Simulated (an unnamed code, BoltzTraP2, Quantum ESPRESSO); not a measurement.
## Cs2Se: band edges in two programs

How far can the band-edge numbers of Cs2Se be trusted? Compute them twice, with different programs.

Main program and level: Quantum ESPRESSO 7.5 and the unnamed code; DFT LDA, scalar-relativistic, plane waves, PseudoDojo norm-conserving pseudopotentials.

## 1. The structure

Symmetry: Fm-3m, No. 225, cubic system. The conventional cell has a = 8.122 Å, b = 8.122 Å, c = 8.122 Å, α = 90.00°, β = 90.00°, γ = 90.00°. Nearest to Cs lie 4 Se at 3.52 Å. Nearest to Se lie 8 Cs at 3.52 Å. Farther neighbours and most contacts between anions are not listed.

## 2. Ground state, Quantum ESPRESSO

The self-consistent density of the unstrained cell, on which its band runs build.

File scf.in:

```
&CONTROL
  calculation = 'scf'
  prefix      = 'x'
  outdir      = './tmp'
  pseudo_dir  = './pseudo'
  tprnfor     = .true.
  tstress     = .true.
/
&SYSTEM
  ibrav       = 0
  nat         = 3
  ntyp        = 2
  ecutwfc     = 86.0
  occupations = 'fixed'
  nbnd        = 19
/
&ELECTRONS
  conv_thr         = 1.0d-12
  mixing_beta      = 0.7
  electron_maxstep = 100
/
ATOMIC_SPECIES
 Cs    132.9055  Cs.upf
 Se     78.9710  Se.upf
CELL_PARAMETERS angstrom
     2.871588622    1.657912464    4.689284584
    -2.871588622    1.657912464    4.689284584
     0.000000000   -3.315824928    4.689284584
ATOMIC_POSITIONS crystal
 Cs     0.750000000   0.750000000   0.750000000
 Cs     0.250000000   0.250000000   0.250000000
 Se     0.000000000   0.000000000   0.000000000
K_POINTS automatic
 6 6 6 0 0 0
```

The run is started by

```
OMP_NUM_THREADS=1 mpirun -n 4 pw.x -nk 4 -in scf.in > scf.out
```

The program printed:

```text
Program PWSCF v.7.5

     This program is part of the open-source Quantum ESPRESSO suite
     for quantum simulation of materials; please cite
         "P. Giannozzi et al., J. Phys.:Condens. Matter 21 395502 (2009);
         "P. Giannozzi et al., J. Phys.:Condens. Matter 29 465901 (2017);
         "P. Giannozzi et al., J. Chem. Phys. 152 154105 (2020);
     in publications or presentations arising from this work. More details at

     Message from routine setup:
     using ibrav=0 with symmetry is DISCOURAGED, use correct ibrav instead

     G-vector sticks info
     --------------------
     sticks:   dense  smooth     PW     G-vecs:    dense   smooth      PW
     Sum        2791    2791    793                97541    97541   14553

     Using Slab Decomposition

     bravais-lattice index     =            0
     lattice parameter (alat)  =      10.8530  a.u.
     unit-cell volume          =     903.9372 (a.u.)^3
     number of atoms/cell      =            3
     number of atomic types    =            2
     number of electrons       =        34.00
     number of Kohn-Sham states=           19
     kinetic-energy cutoff     =      86.0000  Ry
     charge density cutoff     =     344.0000  Ry
     scf convergence threshold =      1.0E-12
     mixing beta               =       0.7000
     number of iterations used =            8  plain     mixing
     Exchange-correlation= SLA  PW   NOGX NOGC
                           (   1   4   0   0   0   0   0)

     celldm(1)=  10.853032  celldm(2)=   0.000000  celldm(3)=   0.000000
     celldm(4)=   0.000000  celldm(5)=   0.000000  celldm(6)=   0.000000

     crystal axes: (cart. coord. in units of alat)
               a(1) = (   0.500000   0.288675   0.816497 )
               a(2) = (  -0.500000   0.288675   0.816497 )
               a(3) = (   0.000000  -0.577350   0.816497 )

     reciprocal axes: (cart. coord. in units 2 pi/alat)
               b(1) = (  1.000000  0.577350  0.408248 )
               b(2) = ( -1.000000  0.577350  0.408248 )
               b(3) = (  0.000000 -1.154701  0.408248 )

     PseudoPot. # 1 for Cs read from file:
     ./pseudo/Cs.upf
     Pseudo is Norm-conserving + core correction, Zval =  9.0
     Using radial grid of 2328 points,  8 beta functions with:
                l(1) =   0
                l(2) =   0
                l(3) =   1
                l(4) =   1
                l(5) =   2
                l(6) =   2
                l(7) =   3
                l(8) =   3

     PseudoPot. # 2 for Se read from file:
     ./pseudo/Se.upf
     Pseudo is Norm-conserving + core correction, Zval = 16.0
     Using radial grid of 1198 points,  6 beta functions with:
                l(1) =   0
                l(2) =   0
                l(3) =   1
                l(4) =   1
                l(5) =   2
                l(6) =   2

     atomic species   valence    mass     pseudopotential
     Cs                9.00   132.90550     Cs( 1.00)
     Se               16.00    78.97100     Se( 1.00)

     12 Sym. Ops., with inversion, found

   Cartesian axes

     site n.     atom                  positions (alat units)
         1        Cs     tau(   1) = (   0.0000000  -0.0000000   1.8371173  )
         2        Cs     tau(   2) = (   0.0000000   0.0000000   0.6123724  )
         3        Se     tau(   3) = (   0.0000000   0.0000000   0.0000000  )

     number of k points=    32
                       cart. coord. in units 2pi/alat
        k(    1) = (   0.0000000   0.0000000   0.0000000), wk =   0.0092593
        k(    2) = (   0.0000000  -0.1924501   0.0680414), wk =   0.0555556
        k(    3) = (   0.0000000  -0.3849002   0.1360828), wk =   0.0555556
        k(    4) = (   0.0000000   0.5773503  -0.2041241), wk =   0.0277778
        k(    5) = (  -0.1666667  -0.0962250   0.1360828), wk =   0.0555556
        k(    6) = (  -0.1666667  -0.2886751   0.2041241), wk =   0.1111111
        k(    7) = (  -0.1666667   0.6735753  -0.1360828), wk =   0.1111111
        k(    8) = (  -0.1666667   0.4811252  -0.0680414), wk =   0.1111111
        k(    9) = (  -0.1666667   0.2886751   0.0000000), wk =   0.0555556
        k(   10) = (  -0.3333333  -0.1924501   0.2721655), wk =   0.0555556
        k(   11) = (  -0.3333333   0.7698004  -0.0680414), wk =   0.1111111
        k(   12) = (  -0.3333333   0.5773503  -0.0000000), wk =   0.0555556
        k(   13) = (   0.5000000   0.2886751  -0.4082483), wk =   0.0277778
        k(   14) = (   0.0000000  -0.0000000   0.2041241), wk =   0.0185185
        k(   15) = (   0.0000000  -0.1924501   0.2721655), wk =   0.0555556
        k(   16) = (   0.0000000   0.7698004  -0.0680414), wk =   0.0555556
[...]
k(   25) = (   0.6666667  -0.0000000  -0.2041241), wk =   0.0555556
        k(   26) = (   0.5000000   0.2886751  -0.2041241), wk =   0.0555556
        k(   27) = (   0.0000000  -0.0000000   0.4082483), wk =   0.0185185
        k(   28) = (   0.0000000   0.9622504   0.0680414), wk =   0.0555556
        k(   29) = (   0.0000000   0.7698004   0.1360828), wk =   0.0555556
        k(   30) = (   0.8333333   0.4811252  -0.2721655), wk =   0.0555556
        k(   31) = (   0.8333333   0.2886751  -0.2041241), wk =   0.0555556
        k(   32) = (   0.0000000   0.0000000  -0.6123724), wk =   0.0092593

     Dense  grid:    97541 G-vectors     FFT dimensions: (  72,  72,  72)

     Initial potential from superposition of free atoms

     starting charge      33.9381, renormalised to      34.0000
     Starting wfcs are   19 randomized atomic wfcs

     per-process dynamical memory:    99.6 Mb

     Self-consistent Calculation

     iteration #  1     ecut=    86.00 Ry     beta= 0.70
     Davidson diagonalization with overlap
     ethr =  1.00E-02,  avg # of iterations =  6.4

     Threshold (ethr) on eigenvalues was too large:
     Diagonalizing with lowered threshold

     Davidson diagonalization with overlap
     ethr =  8.48E-04,  avg # of iterations =  2.2

     total energy              =    -336.25379093 Ry
     estimated scf accuracy    <       0.27411330 Ry

     iteration #  2     ecut=    86.00 Ry     beta= 0.70
     Davidson diagonalization with overlap
     ethr =  8.06E-04,  avg # of iterations =  4.0

     total energy              =    -336.31772021 Ry
     estimated scf accuracy    <       0.22074809 Ry

     iteration #  3     ecut=    86.00 Ry     beta= 0.70
     Davidson diagonalization with overlap
     ethr =  6.49E-04,  avg # of iterations =  2.6

     total energy              =    -336.36736667 Ry
     estimated scf accuracy    <       0.00180259 Ry

     iteration #  4     ecut=    86.00 Ry     beta= 0.70
[...]
estimated scf accuracy    <       0.00000151 Ry

     iteration #  8     ecut=    86.00 Ry     beta= 0.70
     Davidson diagonalization with overlap
     ethr =  4.44E-09,  avg # of iterations =  4.8

     total energy              =    -336.36819034 Ry
     estimated scf accuracy    <       0.00000030 Ry

     iteration #  9     ecut=    86.00 Ry     beta= 0.70
     Davidson diagonalization with overlap
     ethr =  8.70E-10,  avg # of iterations =  3.2

     total energy              =    -336.36819036 Ry
     estimated scf accuracy    <       0.00000007 Ry

     iteration # 10     ecut=    86.00 Ry     beta= 0.70
     Davidson diagonalization with overlap
     ethr =  2.12E-10,  avg # of iterations =  3.6

     total energy              =    -336.36819037 Ry
     estimated scf accuracy    <          8.9E-09 Ry

     iteration # 11     ecut=    86.00 Ry     beta= 0.70
     Davidson diagonalization with overlap
     ethr =  2.60E-11,  avg # of iterations =  4.3

     total energy              =    -336.36819037 Ry
     estimated scf accuracy    <          1.2E-09 Ry

     iteration # 12     ecut=    86.00 Ry     beta= 0.70
     Davidson diagonalization with overlap
     ethr =  3.51E-12,  avg # of iterations =  4.1

     total energy              =    -336.36819038 Ry
     estimated scf accuracy    <          3.5E-12 Ry

     iteration # 13     ecut=    86.00 Ry     beta= 0.70
     Davidson diagonalization with overlap
     ethr =  1.00E-13,  avg # of iterations =  5.1

     End of self-consistent calculation

          k = 0.0000 0.0000 0.0000 ( 12051 PWs)   bands (ev):

   -40.5493 -40.5493 -40.5493 -40.5468 -40.5468 -16.6455 -16.3888  -5.5788
    -3.6594  -3.6594  -3.6594  -2.9975  -2.9975  -2.9975   3.9820   3.9820
     3.9820   6.4565   7.9297

          k = 0.0000-0.1925 0.0680 ( 12149 PWs)   bands (ev):

   -40.5493 -40.5493 -40.5493 -40.5468 -40.5468 -16.6274 -16.4052  -5.6464
    -3.6434  -3.6272  -3.6272  -3.0554  -3.0554  -2.9554   3.9918   4.0760
     4.0760   6.9994   8.1424

          k = 0.0000-0.3849 0.1361 ( 12167 PWs)   bands (ev):

   -40.5493 -40.5493 -40.5493 -40.5468 -40.5468 -16.5787 -16.4505  -5.7790
    -3.5446  -3.5319  -3.5319  -3.2014  -3.2014  -2.9527   4.1801   4.2806
     4.2806   7.8604   8.6741

          k = 0.0000 0.5774-0.2041 ( 12212 PWs)   bands (ev):

   -40.5493 -40.5493 -40.5493 -40.5468 -40.5468 -16.5142 -16.5133  -5.8434
    -3.4549  -3.4046  -3.4046  -3.3537  -3.3537  -2.9988   4.3445   4.3929
     4.3929   8.0155   9.4188

          k =-0.1667-0.0962 0.1361 ( 12147 PWs)   bands (ev):

   -40.5493 -40.5493 -40.5493 -40.5468 -40.5468 -16.6227 -16.4090  -5.6714
    -3.7165  -3.7165  -3.4549  -3.1265  -2.9640  -2.9640   3.8516   4.1769
     4.1769   7.1714   8.1582

          k =-0.1667-0.2887 0.2041 ( 12165 PWs)   bands (ev):

   -40.5493 -40.5493 -40.5493 -40.5468 -40.5468 -16.5882 -16.4403  -5.7877
    -3.7217  -3.7157  -3.2848  -3.2450  -2.9944  -2.9420   3.9280   4.3599
     4.3744   7.8475   8.2512

          k =-0.1667 0.6736-0.1361 ( 12171 PWs)   bands (ev):

   -40.5493 -40.5493 -40.5493 -40.5468 -40.5468 -16.5343 -16.4917  -5.8775
    -3.6867  -3.6310  -3.3557  -3.1224  -3.0850  -3.0132   4.2229   4.4449
     4.4742   7.6743   9.0842

          k =-0.1667 0.4811-0.0680 ( 12156 PWs)   bands (ev):

   -40.5493 -40.5493 -40.5493 -40.5468 -40.5468 -16.5504 -16.4764  -5.8537
    -3.7338  -3.4568  -3.3842  -3.2985  -3.1108  -2.9259   4.2715   4.3592
     4.3993   7.6773   8.7730

          k =-0.1667 0.2887 0.0000 ( 12148 PWs)   bands (ev):

[...]
4.2959   7.6112   8.2316

          k =-0.3333-0.1925 0.2722 ( 12174 PWs)   bands (ev):

[...]
4.5551   7.5910   8.6837

          k =-0.3333 0.7698-0.0680 ( 12182 PWs)   bands (ev):

[...]
4.6437   7.3469   8.8330

          k =-0.3333 0.5774-0.0000 ( 12158 PWs)   bands (ev):

[...]
4.5411   7.3648   8.8197

          k = 0.5000 0.2887-0.4082 ( 12214 PWs)   bands (ev):

[...]
4.7321   7.1564   8.5541

          k = 0.0000-0.0000 0.2041 ( 12149 PWs)   bands (ev):

[...]
4.0760   6.9994   8.1424

          k = 0.0000-0.1925 0.2722 ( 12148 PWs)   bands (ev):

[...]
4.2959   7.6112   8.2316

          k = 0.0000 0.7698-0.0680 ( 12156 PWs)   bands (ev):

[...]
4.3993   7.6773   8.7730

          k = 0.0000 0.5774-0.0000 ( 12171 PWs)   bands (ev):

[...]
k = 0.0000 0.3849 0.0680 ( 12165 PWs)   bands (ev):

[...]
k =-0.1667-0.0962 0.3402 ( 12165 PWs)   bands (ev):

[...]
k =-0.1667 0.8660 0.0000 ( 12169 PWs)   bands (ev):

[...]
k =-0.1667 0.6736 0.0680 ( 12200 PWs)   bands (ev):

[...]
k =-0.1667 0.4811 0.1361 ( 12169 PWs)   bands (ev):

[...]
k = 0.6667 0.3849-0.3402 ( 12182 PWs)   bands (ev):

[...]
k = 0.6667 0.1925-0.2722 ( 12212 PWs)   bands (ev):

[...]
k = 0.6667-0.0000-0.2041 ( 12200 PWs)   bands (ev):

[...]
4.6038   7.4441   8.9476

          k = 0.5000 0.2887-0.2041 ( 12182 PWs)   bands (ev):

[...]
4.6437   7.3469   8.8328

          k = 0.0000-0.0000 0.4082 ( 12167 PWs)   bands (ev):

[...]
4.2806   7.8604   8.6741

          k = 0.0000 0.9623 0.0680 ( 12156 PWs)   bands (ev):

[...]
4.3993   7.6773   8.7730

          k = 0.0000 0.7698 0.1361 ( 12158 PWs)   bands (ev):

   -40.5493 -40.5493 -40.5493 -40.5468 -40.5468 -16.5120 -16.5117  -5.9351
    -3.8288  -3.6780  -3.2511  -3.1465  -3.0824  -2.8150   4.2460   4.4775
     4.5411   7.3648   8.8197

          k = 0.8333 0.4811-0.2722 ( 12171 PWs)   bands (ev):

   -40.5493 -40.5493 -40.5493 -40.5468 -40.5468 -16.5343 -16.4917  -5.8775
    -3.6867  -3.6310  -3.3557  -3.1224  -3.0850  -3.0132   4.2229   4.4449
     4.4742   7.6743   9.0842

          k = 0.8333 0.2887-0.2041 ( 12200 PWs)   bands (ev):

   -40.5493 -40.5493 -40.5493 -40.5468 -40.5468 -16.5120 -16.5118  -5.9349
    -3.8878  -3.4897  -3.4127  -3.2274  -2.8962  -2.8881   4.3239   4.3315
     4.6038   7.4441   8.9476

          k = 0.0000 0.0000-0.6124 ( 12212 PWs)   bands (ev):

   -40.5493 -40.5493 -40.5493 -40.5468 -40.5468 -16.5142 -16.5133  -5.8434
    -3.4549  -3.4046  -3.4046  -3.3537  -3.3537  -2.9988   4.3445   4.3929
     4.3929   8.0155   9.4196

     highest occupied, lowest unoccupied level (ev):     4.7321    6.4565

!    total energy              =    -336.36819038 Ry
     estimated scf accuracy    <          6.9E-14 Ry

     The total energy is the sum of the following terms:
     one-electron contribution =    -205.31034759 Ry
     hartree contribution      =     110.74017815 Ry
     xc contribution           =     -75.33723748 Ry
     ewald contribution        =    -166.46078345 Ry

     convergence has been achieved in  13 iterations

     Forces acting on atoms (cartesian axes, Ry/au):

     atom    1 type  1   force =    -0.00000000   -0.00000000    0.00000001
     atom    2 type  1   force =     0.00000000   -0.00000000   -0.00000001
     atom    3 type  2   force =    -0.00000000   -0.00000000    0.00000000

     Total force =     0.000000     Total SCF correction =     0.000000
     SCF correction compared to forces is large: reduce conv_thr to get better values

     Computing stress (Cartesian axis) and pressure

          total   stress  (Ry/bohr**3)                   (kbar)     P=       -0.00
  -0.00000001   0.00000000  -0.00000000           -0.00        0.00       -0.00
   0.00000000  -0.00000001  -0.00000000            0.00       -0.00       -0.00
  -0.00000000  -0.00000000  -0.00000001           -0.00       -0.00       -0.00

     Writing all to output data dir ./tmp/x.save/ :
     XML data file, charge density, pseudopotentials, collected wavefunctions

   JOB DONE.
```

It took 61 s on 4 MPI ranks of Arm Neoverse V2, shared host; peak memory 0.18 GiB; 4.1 min of CPU time.

Numbers from this step:

| Property | Result |
| --- | --- |
| free energy | -4576.5224 eV |
| energy per atom | -1525.5075 eV |
| volume per atom | 44.65 Å³ |
| pressure | 0 GPa |
| gap on the ground-state mesh | 1.724 eV |

At this level the gap is 1.72 eV on the k-mesh of the self-consistent run, which can miss the band edges.

[end of part 1 of 3]

[Launcher and loader lines and one remark on files are left out of these logs.]

[Logs are printed without paths, hosts, clocks, repeated set-up lines and the standing remarks that a program may print on its own settings, such as how far it seeks lower states.]

[Hosts, paths, dates, database ids (printed as entryN), source tags and the programs' standing remarks are cut or masked in the printed files.]
